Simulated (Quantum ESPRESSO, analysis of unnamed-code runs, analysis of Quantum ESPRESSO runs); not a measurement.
# N3VH centre in diamond: local vibrational mode against experiment (Quantum ESPRESSO), part 2 of 2

Subject: N3VH centre in diamond. Wanted: its local vibrational mode, in one set-up (PBE, GBRV 1.5 PBE, 64-site cell, measured lattice, k: the zone centre alone). The model is a cell of 64 host atoms with 1 site emptied, N put on another atom's site, N put on another atom's site, N put on another atom's site and H put in between. The frequencies come from force constants among the defect atom and its neighbours, with the masses of the isotopes named. The measured lattice removes the functional's error in the volume.

Quantum ESPRESSO 7.5; PBE, GBRV 1.5 PBE, 64-site cell, measured lattice, k: the zone centre alone.

So far. Step 2 (Relaxation, charge 0): Neighbours of the added atoms: H64: C48 1.08, N26 1.95, N41 1.95 Å.

**3. Atom N4 moved by 0.015 A along x**

Force constants come from the forces after small displacements; symmetry gives the rest. One such run is shown.

This step: Quantum ESPRESSO plane-wave DFT, PBE, GBRV 1.5 PBE potentials; single point of a defect supercell.

File pw.in:

```
&CONTROL
  calculation = 'scf'
  prefix = 'pwscf'
  outdir = './tmp'
  pseudo_dir = './pseudo'
  tprnfor = .true.
  disk_io = 'low'
/
&SYSTEM
  ibrav = 0
  nat = 64
  ntyp = 3
  ecutwfc = 45
  ecutrho = 360
  nbnd = 132
  occupations = 'smearing'
  smearing = 'fd'
  degauss = 0.00073499
  nosym = .true.
/
&ELECTRONS
  conv_thr = 1d-10
  electron_maxstep = 100
  mixing_beta = 0.5
/
ATOMIC_SPECIES
C     12.0110 c_pbe_v1.2.uspp.F.UPF
N     14.0070 n_pbe_v1.2.uspp.F.UPF
H      1.0080 h_pbe_v1.4.uspp.F.UPF
CELL_PARAMETERS angstrom
   7.1334800000    0.0000000000    0.0000000000
   0.0000000000    7.1334800000    0.0000000000
   0.0000000000    0.0000000000    7.1334800000
ATOMIC_POSITIONS crystal
C     -0.0017414893   -0.0013826269    0.2502442560
C     -0.0017209627    0.2500371680   -0.0014655341
[... 1 atom line left out ...]
N      0.2400240349    0.2382572666    0.2379162948
C      0.1257028995    0.1260471529    0.3694107540
[... 1 atom line left out ...]
C      0.3694036240    0.1255002009    0.1253522988
[... 5 atom lines left out ...]
C      0.1256909657    0.3805577584    0.6239430550
C      0.3802153975    0.1260354884    0.6239317540
[... 11 atom lines left out ...]
N      0.2379023801    0.5120583161    0.5117270332
[... 3 atom lines left out ...]
C      0.3694132619    0.6246263037    0.6244720426
[... 5 atom lines left out ...]
C      0.6242813082    0.1254951388    0.3802239771
[... 4 atom lines left out ...]
N      0.5117187239    0.2382482279    0.5117178149
[... 3 atom lines left out ...]
C      0.6242864024    0.3697519116    0.6244608342
[... 2 atom lines left out ...]
C      0.5072512225    0.5076582946    0.2424078146
[... 15 atom lines left out ...]
H      0.4201013981    0.4207492268    0.3296906065
K_POINTS gamma
```

Launch:

```bash
$ OMP_NUM_THREADS=1 pw.x -in pw.in > pw.out
```

What it wrote:

```text
[banner, memory and clock lines left out]
          URL

     gamma-point specific algorithms are used

     G-vector sticks info

     bravais-lattice index     =            0
     lattice parameter (alat)  =      13.4803  a.u.
     unit-cell volume          =    2449.6326 (a.u.)^3
     number of atoms/cell      =           64
     number of atomic types    =            3
     number of electrons       =       256.00
     number of Kohn-Sham states=          132
     kinetic-energy cutoff     =      45.0000  Ry
     charge density cutoff     =     360.0000  Ry
     scf convergence threshold =      1.0E-10
     mixing beta               =       0.5000
     number of iterations used =            8  plain     mixing
     Exchange-correlation=  SLA  PW   PBX  PBC
                           (   1   4   3   4   0   0   0)

     celldm(1)=  13.480324  celldm(2)=   0.000000  celldm(3)=   0.000000
     celldm(4)=   0.000000  celldm(5)=   0.000000  celldm(6)=   0.000000

     crystal axes: (cart. coord. in units of alat)
               a(1) = (   1.000000   0.000000   0.000000 )
               a(2) = (   0.000000   1.000000   0.000000 )
               a(3) = (   0.000000   0.000000   1.000000 )

     reciprocal axes: (cart. coord. in units 2 pi/alat)
               b(1) = (  1.000000  0.000000  0.000000 )
               b(2) = (  0.000000  1.000000  0.000000 )
               b(3) = (  0.000000  0.000000  1.000000 )

     PseudoPot. # 1 for C  read from file:
     c_pbe_v1.2.uspp.F.UPF
     Pseudo is Ultrasoft + core correction, Zval =  4.0
     Generated by new atomic code, or converted to UPF format
     Using radial grid of  721 points,  4 beta functions with:
                l(1) =   0
                l(2) =   0
                l(3) =   1
                l(4) =   1
     Q(r) pseudized with  8 coefficients,  rinner =    1.100   1.100   1.100

     PseudoPot. # 2 for N  read from file:
     n_pbe_v1.2.uspp.F.UPF
     Pseudo is Ultrasoft + core correction, Zval =  5.0
     Generated by new atomic code, or converted to UPF format
     Using radial grid of  729 points,  4 beta functions with:
                l(1) =   0
                l(2) =   0
                l(3) =   1
                l(4) =   1
     Q(r) pseudized with  8 coefficients,  rinner =    0.900   0.900   0.900

     PseudoPot. # 3 for H  read from file:
     h_pbe_v1.4.uspp.F.UPF
     Pseudo is Ultrasoft, Zval =  1.0
     Generated by new atomic code, or converted to UPF format
     Using radial grid of  615 points,  2 beta functions with:
                l(1) =   0
                l(2) =   0
     Q(r) pseudized with  8 coefficients,  rinner =    0.700

     atomic species   valence    mass     pseudopotential
     C                 4.00    12.01100     C ( 1.00)
     N                 5.00    14.00700     N ( 1.00)
     H                 1.00     1.00800     H ( 1.00)

     No symmetry found

   Cartesian axes

     site n.     atom                  positions (alat units)
         1        C      tau(   1) = (  -0.0017415  -0.0013826   0.2502443  )
         2        C      tau(   2) = (  -0.0017210   0.2500372  -0.0014655  )
         3        C      tau(   3) = (   0.2496798  -0.0013785  -0.0014674  )
         4        N      tau(   4) = (   0.2400240   0.2382573   0.2379163  )
         5        C      tau(   5) = (   0.1257029   0.1260472   0.3694108  )
         6        C      tau(   6) = (   0.1251727   0.3697533   0.1253512  )
         7        C      tau(   7) = (   0.3694036   0.1255002   0.1253523  )
         8        C      tau(   8) = (   0.0002334   0.0005584   0.7493987  )
         9        C      tau(   9) = (   0.0027076   0.2526054   0.4973628  )
        10        C      tau(  10) = (   0.2522709   0.0030516   0.4973592  )
        11        C      tau(  11) = (   0.2522666   0.2526048   0.7469244  )
[...]
26        N      tau(  26) = (   0.2379024   0.5120583   0.5117270  )
[...]
41        N      tau(  41) = (   0.5117187   0.2382482   0.5117178  )
[...]
59        C      tau(  59) = (   0.7490560   0.7493833   0.7499708  )
        60        C      tau(  60) = (   0.6240548   0.6243885   0.8737207  )
        61        C      tau(  61) = (   0.6240779   0.8737127   0.6254640  )
        62        C      tau(  62) = (   0.8733843   0.6244182   0.6254520  )
        63        C      tau(  63) = (   0.8745158   0.8748540   0.8751083  )
        64        H      tau(  64) = (   0.4201014   0.4207492   0.3296906  )

     number of k points=     1  Fermi-Dirac smearing, width (Ry)=  0.0007
                       cart. coord. in units 2pi/alat
        k(    1) = (   0.0000000   0.0000000   0.0000000), wk =   2.0000000

     Dense  grid:   141273 G-vectors     FFT dimensions: (  81,  81,  81)

     Smooth grid:    49937 G-vectors     FFT dimensions: (  60,  60,  60)

     Initial potential from superposition of free atoms

     starting charge     255.9975, renormalised to     256.0000
     Starting wfcs are  253 randomized atomic wfcs

     Self-consistent Calculation

     iteration #  1     ecut=    45.00 Ry     beta= 0.50
     Davidson diagonalization with overlap
     ethr =  1.00E-02,  avg # of iterations =  2.0

     total energy              =    -749.77294487 Ry
     estimated scf accuracy    <       3.91496910 Ry

     iteration #  2     ecut=    45.00 Ry     beta= 0.50
     Davidson diagonalization with overlap
     ethr =  1.53E-03,  avg # of iterations =  2.0

     total energy              =    -749.74343958 Ry
     estimated scf accuracy    <       0.57178704 Ry

     iteration #  3     ecut=    45.00 Ry     beta= 0.50
     Davidson diagonalization with overlap
     ethr =  2.23E-04,  avg # of iterations =  2.0

     total energy              =    -749.78778613 Ry
     estimated scf accuracy    <       0.01503665 Ry

     iteration #  4     ecut=    45.00 Ry     beta= 0.50
     Davidson diagonalization with overlap
     ethr =  5.87E-06,  avg # of iterations = 14.0

     total energy              =    -749.79175841 Ry
     estimated scf accuracy    <       0.00236165 Ry

     iteration #  5     ecut=    45.00 Ry     beta= 0.50
     Davidson diagonalization with overlap
     ethr =  9.23E-07,  avg # of iterations =  6.0

     total energy              =    -749.79228586 Ry
     estimated scf accuracy    <       0.00028664 Ry

     iteration #  6     ecut=    45.00 Ry     beta= 0.50
     Davidson diagonalization with overlap
     ethr =  1.12E-07,  avg # of iterations =  2.0

     total energy              =    -749.79233271 Ry
     estimated scf accuracy    <       0.00003485 Ry

     iteration #  7     ecut=    45.00 Ry     beta= 0.50
     Davidson diagonalization with overlap
     ethr =  1.36E-08,  avg # of iterations =  4.0

     total energy              =    -749.79234109 Ry
     estimated scf accuracy    <       0.00000570 Ry

     iteration #  8     ecut=    45.00 Ry     beta= 0.50
     Davidson diagonalization with overlap
     ethr =  2.23E-09,  avg # of iterations =  3.0

     total energy              =    -749.79234251 Ry
     estimated scf accuracy    <       0.00000030 Ry

     iteration #  9     ecut=    45.00 Ry     beta= 0.50
     Davidson diagonalization with overlap
     ethr =  1.16E-10,  avg # of iterations =  4.0

     total energy              =    -749.79234261 Ry
     estimated scf accuracy    <       0.00000006 Ry

     iteration # 10     ecut=    45.00 Ry     beta= 0.50
     Davidson diagonalization with overlap
     ethr =  2.46E-11,  avg # of iterations =  3.0

     total energy              =    -749.79234262 Ry
     estimated scf accuracy    <          5.9E-09 Ry

     iteration # 11     ecut=    45.00 Ry     beta= 0.50
     Davidson diagonalization with overlap
     ethr =  2.32E-12,  avg # of iterations =  3.0

     total energy              =    -749.79234263 Ry
     estimated scf accuracy    <          2.5E-09 Ry

     iteration # 12     ecut=    45.00 Ry     beta= 0.50
     Davidson diagonalization with overlap
     ethr =  9.72E-13,  avg # of iterations =  2.0

     total energy              =    -749.79234263 Ry
     estimated scf accuracy    <          3.0E-10 Ry

     iteration # 13     ecut=    45.00 Ry     beta= 0.50
     Davidson diagonalization with overlap
     ethr =  1.17E-13,  avg # of iterations =  3.0

     total energy              =    -749.79234263 Ry
     estimated scf accuracy    <          2.1E-10 Ry

     iteration # 14     ecut=    45.00 Ry     beta= 0.50
     Davidson diagonalization with overlap
     ethr =  1.00E-13,  avg # of iterations =  2.0

     End of self-consistent calculation

          k = 0.0000 0.0000 0.0000 (  6267 PWs)   bands (ev):

    -8.6298  -7.0203  -7.0071  -6.5389  -6.1434  -6.1430  -5.9072  -4.9596
    -4.9542  -4.3580  -3.9940  -3.9926  -3.9673  -3.9446  -3.9425  -3.8564
    -3.7988  -3.7973  -3.4669  -2.8451  -2.8324  -2.8272  -2.4705  -0.3500
    -0.3395  -0.3222  -0.2648  -0.2571  -0.2220   0.1664   0.1769   0.3508
     0.5499   0.6975   0.6979   0.8255   0.9452   0.9510   1.0304   1.0630
     1.0647   1.1699   1.1703   1.1915   2.6543   3.8488   3.9373   3.9493
     4.0692   4.1336   4.1376   4.2354   4.2434   4.3492   4.4256   4.4263
     4.5913   4.5935   4.6147   4.6753   4.6776   4.7542   4.7917   4.7929
     4.7955   4.9553   5.0559   5.0577   5.0982   5.2086   5.2106   5.2456
     5.3643   5.3671   5.4625   5.4920   5.4933   5.8971   6.0403   6.0466
     6.6138   6.6406   6.6531   6.6571   6.9465   6.9540   6.9548   8.2729
     8.3478   8.3510   8.4467   8.4575   8.5964   8.6411   8.6457   8.7401
     8.8859   8.8878   8.9302   8.9669   8.9678   9.0828   9.3379   9.3402
     9.5428   9.6222   9.6342   9.6916  10.0048  10.0417  10.0438  10.0609
    10.0783  10.0790  10.1848  10.1854  10.1893  10.2122  10.2134  10.2699
    10.2920  10.2930  11.8083  12.0049  12.0078  13.1760  13.4942  13.5077
    17.2599  17.3958  17.4067  17.6239

     the Fermi energy is    14.4172 ev

!    total energy              =    -749.79234263 Ry
     estimated scf accuracy    <          1.4E-11 Ry
     smearing contrib. (-TS)   =       0.00000000 Ry
     internal energy E=F+TS    =    -749.79234263 Ry

     The total energy is F=E-TS. E is the sum of the following terms:
     one-electron contribution =     236.16750651 Ry
     hartree contribution      =      71.50125827 Ry
     xc contribution           =    -238.32045625 Ry
     ewald contribution        =    -819.14065116 Ry

     convergence has been achieved in  14 iterations

     Forces acting on atoms (cartesian axes, Ry/au):

     atom    1 type  1   force =     0.00117395    0.00150049   -0.00098426
     atom    2 type  1   force =     0.00118188   -0.00099642    0.00147956
     atom    3 type  1   force =    -0.00034361   -0.00025100   -0.00031096
     atom    4 type  2   force =    -0.02240065    0.00398415    0.00452600
     atom    5 type  1   force =     0.00609485    0.00042679   -0.00132721
     atom    6 type  1   force =     0.00607003   -0.00125661    0.00038451
     atom    7 type  1   force =     0.00525806   -0.00294398   -0.00295872
     atom    8 type  1   force =    -0.00003952    0.00006219   -0.00003696
     atom    9 type  1   force =     0.00075335    0.00062869   -0.00087780
     atom   10 type  1   force =    -0.00091538   -0.00051348    0.00044923
[...]
atom   60 type  1   force =    -0.00005385    0.00003379   -0.00008982
     atom   61 type  1   force =    -0.00003705   -0.00003342   -0.00004714
     atom   62 type  1   force =    -0.00011383   -0.00005617   -0.00007973
     atom   63 type  1   force =    -0.00000621    0.00001684    0.00009252
     atom   64 type  3   force =     0.00029170   -0.00007432   -0.00030943

     Total force =     0.026133     Total SCF correction =     0.000010
```

**4. Local vibrational modes**

Analysis of the runs above: force constants by central differences of Quantum ESPRESSO plane-wave DFT, PBE, GBRV 1.5 PBE potentials forces among the atoms nearest to a defect, the others at rest.

The modes with the largest weight on the probed atoms (the light atom of a pair), for the masses of each isotope. Modes of the displaced atoms (local only where they lie over the host's phonons):

```tsv
isotopes	mode (cm⁻¹)	share of the defect atoms
H	3252	0.927
H	1331	0.831
H	1331	0.831
```

**5. Results**

```
distance from the defect atom to its nearest neighbour : 1.076 Å
C-H stretch, 1H                                        : 3252 cm⁻¹
C-H bend, 1H                                           : 1331 cm⁻¹
```

What this shows: C-H stretch, 1H: computed 3252 cm⁻¹, measured 3107 cm⁻¹; 145 cm⁻¹ (5 %) above the measurement. C-H bend, 1H: computed 1331 cm⁻¹, measured 1405 cm⁻¹; 74 cm⁻¹ (5 %) below the measurement. The computed value is harmonic, while the measured line is the anharmonic fundamental, which for X–H stretches usually lies a few per cent lower. Only the named neighbours move, so modes near the host's band are approximate. Limits: the zone centre alone is a coarse sampling for this cell; the periodic copies of the defect are only 7.1 Å apart.

[Logs are printed without paths, hosts, clocks, repeated set-up lines and the standing remarks that a program may print on its own settings, such as how far it seeks lower states.]

[Hosts, paths, dates, database ids (printed as entryN), source tags and the programs' standing remarks are cut or masked in the printed files.]

[For some hosts the program warned that the k-mesh of the response run may be too coarse for force constants and the static dielectric constant; such warnings are not shown here.]
